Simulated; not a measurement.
# The substitutional impurity Ge_Zn in ZnS (F-43m) at charge 0, part 2 of 2

How does the lattice of ZnS (F-43m) respond to Ge_Zn at charge 0, and which states lie at the filling edge? The model is a cell of 54 host atoms with 1 Zn taken out and 1 Ge put in.

Plane-wave PAW DFT, r2SCAN; relaxation and single points of a defect supercell.

So far: Starting point; Relaxing the atoms, r2SCAN.

**3. Single point on the relaxed structure**

Level of this step: plane-wave PAW DFT, r2SCAN; single point of a neutral defect supercell on the structure relaxed with r2SCAN; PAW set soft_1.

Defect states can disperse in a cell of this size, so the energy is taken again at a 2×2×2 shifted mesh, on the relaxed structure. This run also reports how far each state near the gap is spread.

The sampling is now a 2×2×2 shifted mesh.

q0.point/input.yaml reads:

```yaml
crystal:
  checkpoint: "../q0.relax.run"
  host: checkpoint
basis:
  ecutwfc: 500
  xc_grid: 2
hamiltonian:
  xc: r2scan
  pseudopotentials: { kind: paw, paw: { folder: soft_1 } }
kpoints:
  mp_grid: { grid: [2, 2, 2], shift: [0.5, 0.5, 0.5] }
scf:
  occupations: { method: fermi_dirac, width: 0.01 }
  max_iter: 100
output:
  forces: true
  eigenvalues: true
  charged_corrections:
    epsilon: 6.09
    static_epsilon: 9.21
    defect_position: [0.666667, 0.333333, 0.666667]
  eigenstates: { localisation: true }
  populations: true
  band_densities: [{ bands: [v1, v1] }, { bands: [c1, c1] }]
  write_density: true
  write_potential: true
  volumetric_format: npy
checkpoint:
  read: "../q0.relax.run"
  write: "../q0.point.run"
  compress: false
  write_wavefunctions: false
  write_every: 100000
```

Run with:

```console
> dft run input.yaml --threads 4 --pin off --max-ram 15073MiB --backend cpu --events-out ev --progress --plain --runs-dir out
```

Numbers of over 12 decimals in the logs are rounded to 6 here.

Output:

```text
[...]
crystal.checkpoint: the structure is that of <dir>, a `relax` run, at its step 8: its result, under r2scan at a charge of 0 e; 54 atoms read, 0 with a starting moment; crystal.structure_sha256 for this input is
[...]
Crystal: 54 atoms, lattice volume = 1057.178 Å³
Basis set: ecut = 500 eV, 26813 PW (Γ), exchange–correlation on 180×180×180 points (8 copies of the dense FFT grid, shifted against one another)
Bands: 298, of which v1, the nominal top of the filled ones, is band 244 counted from 1 (243 counted from 0)
Symmetry: 1 space group operations
[...]
k-points: 4 of 8 (time reversal used)
[...]
SCF iter   8: F=-115277.485512 eV  HF=-115277.485512 eV  |F-HF|=1.49e-8  |Δ(HF+E_count)|=   5.70e-7  Δρ=2.51e-6  dr2=5.61e-8  dr2_τ=3.56e-9  ethr=2.05e-11  ⟨swp⟩=17.2  Hψ=12237  notcnv=0
SCF 1 converged in 8 iterations: F = -115277.485512 eV  dr2 = 5.61e-8
[...]
SCF converged after 8 iterations
Free energy (F): -115277.485512 eV
[...]
Internal energy: -115277.485512 eV  (E = F + TS)
E sigma→0 (E₀):  -115277.485512 eV
Fermi energy:    7.924860 eV
[...]
--- Forces (eV/Å), atoms counted from 1 ---
  atom   1  Zn     0.02714064     0.02120497     0.02721499
  atom   2  S     -0.00739493    -0.05697090    -0.00763192
  [... 8 atoms left out ...]
  atom  11  Zn     0.00565246     0.01328111     0.01431430
  [... 10 atoms left out ...]
  atom  22  S     -0.13312857    -0.13273602    -0.13276082
  [... 1 atom left out ...]
  atom  24  S      0.08678195     0.08903386    -0.04985886
  [... 3 atoms left out ...]
  atom  28  S      0.08656991    -0.04877818     0.08869220
  atom  29  Zn     0.00079763     0.04769301     0.04786109
  [... 10 atoms left out ...]
  atom  40  S     -0.04966646     0.08825898     0.08774180
  atom  41  Zn     0.04740730     0.00071190     0.04756835
  [... 1 atom left out ...]
  atom  43  Zn     0.01387266     0.01307512     0.00542590
  [... 1 atom left out ...]
  atom  45  Zn     0.04818935     0.04775658    -0.00016084
  [... 1 atom left out ...]
  atom  47  Ge    -0.03742042    -0.03889563    -0.03714850
  [... 7 atoms left out ...]
  max |Σ_I F_I| component: 5.48e-4 eV/Å
--- Band table (eV) ---
[...]
[... further k-points left out ...]
--- Löwdin populations: 54 sites ---
  site symbol       q [e]
     0     Zn     10.6756
     1      S      7.1285
  [... 8 atoms left out ...]
    10     Zn     10.6740
  [... 10 atoms left out ...]
    21      S      6.8532
  [... 1 atom left out ...]
    23      S      6.9243
  [... 3 atoms left out ...]
    27      S      6.9242
    28     Zn     10.6763
  [... 10 atoms left out ...]
    39      S      6.9243
    40     Zn     10.6763
  [... 1 atom left out ...]
    42     Zn     10.6740
  [... 1 atom left out ...]
    44     Zn     10.6763
  [... 1 atom left out ...]
    46     Ge     13.7676
  [... 7 atoms left out ...]
  spilling = 0.010348 (of n_electrons = 488.000000)
--- Band densities, each state counted as filled ---
  window                                       electrons  max residual (eV)  cut levels
  bands: [v1, v1]                               2.000000             1.9e-9           0
  bands: [c1, c1]                               2.000000             1.5e-4           0
```

Run time: 3.2 min. Hardware: 4 threads of Arm Neoverse V2, shared host; peak memory 7.2 GiB; 12 min of CPU time.

In the SCF lines HF is the Harris–Foulkes energy and dr2 the Hartree energy of the density residual, in eV; the loop may stop once dr2 is under the threshold and the program's other checks hold. Hψ counts applications of the Hamiltonian.

Under r2SCAN at a 2×2×2 shifted mesh the largest force component on this structure is 0.13 eV/Å, so it isn't at rest in these settings.

States next to the filling edge at the first k-point, on the run's own zero (eigenstates.tsv). The participation number counts the atoms that a state is spread over, of 54; bands count from 0.

```
spin  band  energy (eV)  occupation  participation  largest share on  share
both   238        5.043        2.00           44.4               S48   0.03
both   239        5.137        2.00           42.8               S44   0.03
both   240        5.137        2.00           42.8               S20   0.03
both   241        5.559        2.00           41.6               S16   0.03
both   242        5.559        2.00           41.6                S2   0.03
both   243        6.643        2.00            7.0              Ge47   0.22
both   244        8.810        0.00           48.8              Ge47   0.05
both   245        9.167        0.00            9.2              Ge47   0.30
both   246        9.502        0.00            9.8              Ge47   0.28
both   247        9.503        0.00            9.8              Ge47   0.28
both   248        9.544        0.00           45.0               Zn3   0.03
```

Under r2SCAN at the first k-point of a 2×2×2 shifted mesh, the highest filled state is spread over 7 of 54 atoms, and the lowest empty one, 2.17 eV above it, is spread over 49 of 54 atoms.

Valence electrons by atom (Löwdin), nearest atoms first, with the excess over far atoms of the same element, which can also hold differences between inequivalent host sites (the log counts sites from 0):

```
atom  distance from the centre (Å)  electrons  excess
Ge47                          0.31     13.768       -
 S22                          2.19      6.853  -0.279
 S40                          2.61      6.924  -0.208
 S24                          2.61      6.924  -0.208
 S28                          2.61      6.924  -0.208
Zn41                          3.76     10.676   0.001
Zn45                          3.76     10.676   0.001
Zn29                          3.76     10.676   0.001
```

Smooth density of the highest filled band in the ac plane at fractional y = 0.333, through the centre, with atoms of Zn and Ge within 0.45 Å of it.

Values in units of 1e-2 Å⁻³, 13 rows by 16 columns, each cell a mean:
```
0.0 0.0 0.0 0.0 0.0 0.6 0.1 0.2 0.9 0.7 0.2 0.1 0.0 0.0 0.0 0.0
0.0 0.0 0.0 0.0 0.0 0.0 0.0 0.5 3.0 3.2 0.5 0.0 0.0 0.0 0.0 0.0
0.0 0.0 0.0 0.0 0.0 0.0 0.0 0.1 0.3 0.9 2.1 1.7 0.4 0.0 0.0 0.0
0.1 0.0 0.0 0.0 0.1 0.2 0.0 0.1 0.2 3.8 2.9 6.1 3.5 0.1 0.0 0.1
0.5 0.0 0.0 0.0 0.1 0.6 0.1 0.1 0.9 1.1 1.8 0.6 5.2 0.4 0.6 0.2
0.0 0.0 0.1 0.1 0.1 0.1 0.1 0.2 0.6 2.1 0.8 2.2 1.2 1.6 3.7 0.5
0.3 0.2 0.0 0.0 0.0 0.0 0.0 0.2 0.3 0.3 0.5 0.1 0.0 0.6 1.8 0.3
0.3 0.2 0.1 0.0 0.0 0.0 0.0 0.0 0.1 0.1 0.1 0.0 0.0 0.0 0.1 0.1
1.3 0.2 0.2 0.1 0.0 0.1 0.0 0.0 0.1 0.1 0.6 0.3 0.0 0.0 0.0 0.6
0.3 0.1 0.3 0.3 0.1 0.0 0.0 0.0 0.1 0.1 0.1 0.0 0.0 0.0 0.0 0.0
0.0 0.0 0.1 0.2 0.3 0.1 0.0 0.0 0.1 0.1 0.0 0.0 0.0 0.0 0.0 0.0
0.0 0.0 0.0 0.0 0.2 0.2 0.1 0.1 0.1 0.0 0.0 0.0 0.0 0.0 0.0 0.0
0.0 0.0 0.0 0.0 0.4 1.2 0.2 0.4 0.2 0.0 0.5 0.1 0.0 0.0 0.0 0.0
```
Columns run along a (11.4 Å), rows up along c (11.4 Å). Atoms in or near the plane, at fractional coordinates: Zn at (0.00, 0.00), Zn at (0.00, 0.33), Zn at (0.01, 0.66), Zn at (0.32, 0.00), Zn at (0.33, 0.33), Zn at (0.34, 0.67), Zn at (0.66, 0.01), Zn at (0.67, 0.34), Ge at (0.68, 0.68).

Smooth density of the lowest empty band in the ac plane at fractional y = 0.333, through the centre, with atoms of Zn and Ge within 0.45 Å of it.

Ten even steps from '_' (0.000 Å⁻³) to '@' (0.076 Å⁻³), each cell a mean:
```
__________________________________________....__________________
________________________________________________________________
__________________________________________....__________________
________________________________________..::::::....____________
________________________________________..==++==--::..__________
________________________________....::....==%%%%**==::..________
__________________________________::==**::::++@@@@**--::..______
::..________________....____________--%%@@::==--****--::..____..
::..__________________..________....__--@@@@==::..::::..________
________________________________..==--....**%%++::______________
__________________________..______::====..__::--::..____________
____________________________________..::..______..______________
________________________________________________________________
__________________________________..____________________________
________________________________________________________________
__________________________________________::____________________
________________________________________________________________
________________________________________________________________
________________________________________________________________
________________________________________________________________
________________________________________________________________
________________________________________________________________
________________________________________....____________________
____________________..__________________..--..__________________
```
Columns run along a (11.4 Å), rows up along c (11.4 Å). Atoms in or near the plane, at fractional coordinates: Zn at (0.00, 0.00), Zn at (0.00, 0.33), Zn at (0.01, 0.66), Zn at (0.32, 0.00), Zn at (0.33, 0.33), Zn at (0.34, 0.67), Zn at (0.66, 0.01), Zn at (0.67, 0.34), Ge at (0.68, 0.68).

Valence density in the ac plane at fractional y = 0.333, through the centre, with atoms of Zn and Ge within 0.45 Å of it. It is the smooth field of the valence electrons, not physical close to the nuclei.

Values in e/Å³, 13 rows by 16 columns, each cell a mean:
```
 8  1  0  0  1  6  1  0  0  0  4  3  0  0  0  3
 0  0  0  1  1  0  0  0  0  0  0  0  0  0  1  0
 0  0  0  0  0  0  0  0  0  0  0  0  0  0  0  0
 2  0  0  0  2  5  0  0  0  0  8  5  0  0  0  3
15  1  0  0  1 15  3  0  0  0  5  9  1  0  0  4
 1  0  0  1  1  0  0  0  1  1  0  0  0  0  1  0
 0  0  0  0  1  0  0  0  0  1  0  0  0  0  0  0
 0  0  0  0  1  1  0  0  0  0  1  0  0  0  0  1
15  1  0  0  2 19  2  0  0  1 15  7  0  0  0  7
 3  1  0  1  1  2  1  0  1  1  1  1  0  1  1  1
 0  0  0  1  1  0  0  0  0  1  0  0  0  0  1  0
 0  0  0  0  1  0  0  0  0  0  0  0  0  0  0  0
 7  0  0  0  4 14  1  0  0  1 15  3  0  0  0  8
```
Columns run along a (11.4 Å), rows up along c (11.4 Å). Atoms in or near the plane, at fractional coordinates: Zn at (0.00, 0.00), Zn at (0.00, 0.33), Zn at (0.01, 0.66), Zn at (0.32, 0.00), Zn at (0.33, 0.33), Zn at (0.34, 0.67), Zn at (0.66, 0.01), Zn at (0.67, 0.34), Ge at (0.68, 0.68).

From the caveats of place-levels on the r2SCAN run of this state at a 2×2×2 shifted mesh, each cut to its opening words:

- charge 0: its alignment with the host at atomic sites is doubtful: the mean over the far sites moves by +0.0618 eV from their farther parts to their nearer, more than [...]

**4. Outcome**

```
charge                                                                 : 0
total moment                                                           : none, the run has no spin polarisation
energy gained in the first finished relaxation of this state as set up : 1.45 eV, from the randomly displaced start
largest displacement from the ideal sites                              : 0.32 Å
neighbours of Ge47                                                     : S 2.50, S 2.53, S 2.53, S 2.53, Zn 3.60, Zn 3.60, Zn 3.60 Å
move of Ge47 off its site                                              : 0.32 Å
highest filled state at the first k-point                              : spread over 7 of 54 atoms
lowest empty state at the first k-point                                : 2.17 eV above it, spread over 49 of 54 atoms
```

**Reading.** At charge 0 the cell relaxes by 1.45 eV from its start (a figure that depends in part on that start) in its first finished relaxation; after the last one (r2SCAN) atoms stand up to 0.32 Å from the ideal sites; at the first k-point the highest filled state is spread over 7 of 54 atoms and the lowest empty one lies 2.17 eV above it. place-levels (r2SCAN) holds charge 0 at 0 μB, and puts (+1/0) at 1.35 eV and (0/−1) at 2.99 eV (with band filling) above the valence top, with a gap of 2.70 eV. The energy fell by 1.447 eV from the randomly displaced start; against the sites as typed, Ge47 ends farthest off, by 0.32 Å, once the mean shift is taken out. What this leaves open: r2SCAN makes the gap too small and tends to spread out bound carriers; force components of up to 0.13 eV/Å remain in a run at the final settings.

[Logs are printed without paths, hosts, clocks, repeated set-up lines and the standing remarks that a program may print on its own settings, such as how far it seeks lower states.]

[Hosts, paths, dates, database ids (printed as entryN), source tags and the programs' standing remarks are cut or masked in the printed files.]

[A defect's name tells the site on which it was built; relaxed atoms can leave that site.]

[For some hosts the program warned that the k-mesh of the response run may be too coarse for force constants and the static dielectric constant; such warnings are not shown here.]
